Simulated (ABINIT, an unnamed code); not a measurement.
# PbO (P4/nmm): G0W0 on several meshes in ABINIT, part 2 of 2

Wanted: mesh dependence and cost of G0W0 for PbO (P4/nmm).

ABINIT 10.8.3; PBE and many-body steps on it, plane waves. Known limits of the many-body steps: not at the basis limit; no spin-orbit coupling; coarse k mesh.

So far. Step 4 (4×4×4): The gap on the mesh goes from 1.13 eV to 1.25 eV, a correction of +0.13 eV. Step 5 (Empty states on the mesh, 2×2×2 mesh, 193 bands): On this mesh the gap is 1.126 eV.

The database entry behind the starting cell differs from later determinations by our own check (c about 1 % long), so it need not match the best structure at ambient conditions.

## Step 7: 2×2×2

This step: G0W0 on PBE, plane waves, norm-conserving pseudopotentials.

Contents of run.abi:

```
acell 3*1.0 Angstrom
rprim 
  3.960000000000 0.000000000000 0.000000000000
  0.000000000000 3.960000000000 0.000000000000
  0.000000000000 0.000000000000 5.070000000000
ntypat 2
znucl 82 8
natom 4
typat 1 1 2 2
xred 
  0.000000000000 0.500000000000 0.238990104020
  0.500000000000 0.000000000000 0.761009895980
  0.000000000000 0.000000000000 0.000000000000
  0.500000000000 0.500000000000 0.000000000000
pp_dirpath "pseudos"
pseudos "Pb.upf, O.upf"
ecut 42
ngkpt 2 2 2
nshiftk 1
shiftk 0 0 0
kptopt 1
chksymbreak 0
istwfk *1
occopt 1
irdwfk 1
optdriver 4
nband 177
gwcalctyp 0
ecutsigx 42
symsigma 1
nkptgw 2
kptgw 
  0.0000000000 0.0000000000 0.0000000000
  0.5000000000 0.5000000000 0.0000000000
bdgw 
  26 30
  27 30
ecuteps 5.2
irdscr 1
ppmodel 1
indata_prefix "in"
outdata_prefix "out"
tmpdata_prefix "tmp"
```

Run with:

```
$ OMP_NUM_THREADS=1 mpirun -n 16 abinit run.abi > log
```

Numbers of over 12 decimals in the logs are rounded to 6 here.

Log:

```text
.Version 10.8.3 of ABINIT. v10.8.2 released Aug 2026.

 Symmetries : space group P4/n m m (#129); Bravais tP (primitive tetrag.)
[... echo of the input left out ...]
== DATASET  1 ==================================================================
-   mpi_nproc: 16, omp_nthreads: 1 (-1 if OMP is not activated)

--- !DatasetInfo
iteration_state: {dtset: 1, }
dimensions: {natom: 4, nkpt: 6, mband: 177, nsppol: 1, nspinor: 1, nspden: 1, mpw: 7032, }
cutoff_energies: {ecut:  42.0, pawecutdg:  -1.0, }
electrons: {nelect:   5.60000000E+01, charge:   0.00000000E+00, occopt:   1.00000000E+00, tsmear:   1.00000000E-02, }

 SIGMA: Calculation of the GW corrections

 Based on a program developped by R.W. Godby, V. Olevano, G. Onida, and L. Reining.
 Incorporated in ABINIT by V. Olevano, G.-M. Rignanese, and M. Torrent.
.Using double precision arithmetic ; gwpc =  8

[... cell and pseudopotentials left out ...]
--------------------------------------------------------------------------------

 ==== K-mesh for the wavefunctions ====
 Number of points in the irreducible wedge :     6
[... list of points left out ...]
 Together with 16 symmetry operations and time-reversal symmetry
 yields     8 points in the full Brillouin Zone.

 ==== Q-mesh for screening function ====
 Number of points in the irreducible wedge :     6
[... list of points left out ...]
 Together with 16 symmetry operations and time-reversal symmetry
 yields     8 points in the full Brillouin Zone.

 vcoul_init : cutoff-mode = AUXILIARY_FUNCTION
 q-points for optical limit:   1
     1)      0.000010    0.000020    0.000030
 setmesh: FFT mesh size selected  =    48x   48x   60
          total number of points  =       138240

 Number of electrons calculated from density =   56.0000; Expected =   56.0000
[...]
number of omega for Sigma on real axis              0
 max omega for Sigma on real axis  [eV]           0.00
 zcut for avoiding poles [eV]                     0.10

 EPSILON^-1 parameters (SCR file):
 dimension of the eps^-1 matrix on file            293
 dimension of the eps^-1 matrix used               293
 number of plane-waves for wavefunctions          6975
 number of bands                                   177
 number of q-points in IBZ                           6
 number of frequencies                               2
 number of real frequencies                          1
 number of imag frequencies                          1

 matrix elements of self-energy operator (all in [eV])

 Perturbative Calculation

--- !SelfEnergy_ee
iteration_state: {dtset: 1, }
kpoint     : [   0.000,    0.000,    0.000, ]
spin       : 1
KS_gap     :    2.411
QP_gap     :    2.730
Delta_QP_KS:    0.318
data: !SigmaeeData |
     Band     E0 <VxcDFT>   SigX SigC(E0)      Z dSigC/dE  Sig(E)    E-E0       E
       26   5.510 -19.688 -24.407   4.912   0.762  -0.312 -19.540   0.148   5.658
       27   5.510 -19.688 -24.407   4.912   0.762  -0.312 -19.540   0.148   5.658
       28   7.102 -18.063 -20.333   2.498   0.790  -0.265 -17.882   0.181   7.283
[...]
--- !SelfEnergy_ee
iteration_state: {dtset: 1, }
kpoint     : [   0.500,    0.500,    0.000, ]
spin       : 1
KS_gap     :    2.115
QP_gap     :    2.017
Delta_QP_KS:   -0.098
data: !SigmaeeData |
     Band     E0 <VxcDFT>   SigX SigC(E0)      Z dSigC/dE  Sig(E)    E-E0       E
[...]
29   8.228 -10.077  -6.432  -3.429   0.835  -0.197  -9.896   0.181   8.409
       30   8.228 -10.077  -6.432  -3.429   0.835  -0.197  -9.896   0.181   8.409

== END DATASET(S) ==============================================================
================================================================================

 -outvars: echo values of variables after computation  --------
           etotal      0.0000000000E+00
            nband         177
             nkpt           6
          spgroup         129
 [... the other variables as echoed above ...]

 Calculation completed.
```

This step gave:

```
G0W0 gap on the points computed              : 1.126 eV
starting gap on the mesh                     : 1.126 eV
k of the valence top                         : 0, 0, 0
k of the conduction bottom                   : 0.5, 0.5, 0
Z at the valence top                         : 0.79
Z at the conduction bottom                   : 0.835
least direct G0W0 gap on the computed points : 2.017 eV
```

Against G0W0 in ABINIT (4×4×4 mesh, 177 bands, screening to 141.5 eV, Godby-Needs plasmon pole), the gap moves by −0.128 eV.

## Step 8: Side by side

| run | mesh | bands | screening cutoff (eV) | DFT gap (eV) | gap on the mesh (eV) | direct (eV) | ε∞ used |
| --- | --- | --- | --- | --- | --- | --- | --- |
| 4×4×4 | 4×4×4 | 177 | 141.5 | 1.126 | 1.254 | 2.122 | 6.28 |
| 2×2×2 | 2×2×2 | 177 | 141.5 | 1.126 | 1.126 | 2.017 | 7.29 |

## Step 9: What came out

* 4×4×4: 1.254 eV
* 2×2×2: 1.126 eV
* known limits: not at the basis limit; no spin-orbit coupling; coarse k mesh

2×2×2: −0.128 eV against 4×4×4. Bands and cutoff are finite, so the gap is not at the basis limit. The miss can reach some tenths of an eV and take either sign; the mesh is an error of its own. In the G0W0 runs levels were corrected at 2 k points alone, so a gap called «on the mesh» is the least over those, and an edge elsewhere would be missed. The 4×4×4 mesh is coarse for this cell, which bears on the long-range parts of exchange and screening. Where an edge is built on 6p states of lead, bismuth or thallium, scalar-relativistic gaps usually stand too wide, by a few tenths to over one eV. The many-body steps are scalar-relativistic: spin-orbit coupling is not in them.

[Paths, hosts, dates, memory and timing lines, banners, echoed tables and standing remarks are left out of the program output.]

[Logs are printed without paths, hosts, clocks, repeated set-up lines and the standing remarks that a program may print on its own settings, such as how far it seeks lower states.]

[Runs of the session that timed out or met a known fault of the program may be left out.]

[Hosts, paths, dates, database ids (printed as entryN), source tags and the programs' standing remarks are cut or masked in the printed files.]

[G0W0 gaps are taken among the corrected bands and points alone; a level outside them can change the order at an edge.]

[Where the unnamed code stands beside ABINIT at settings called matched, ABINIT's density can come from a denser mesh and the files from another edition; pairs whose starting gaps differed by over 0.03 eV were left out, so agreement reads better than it is.]
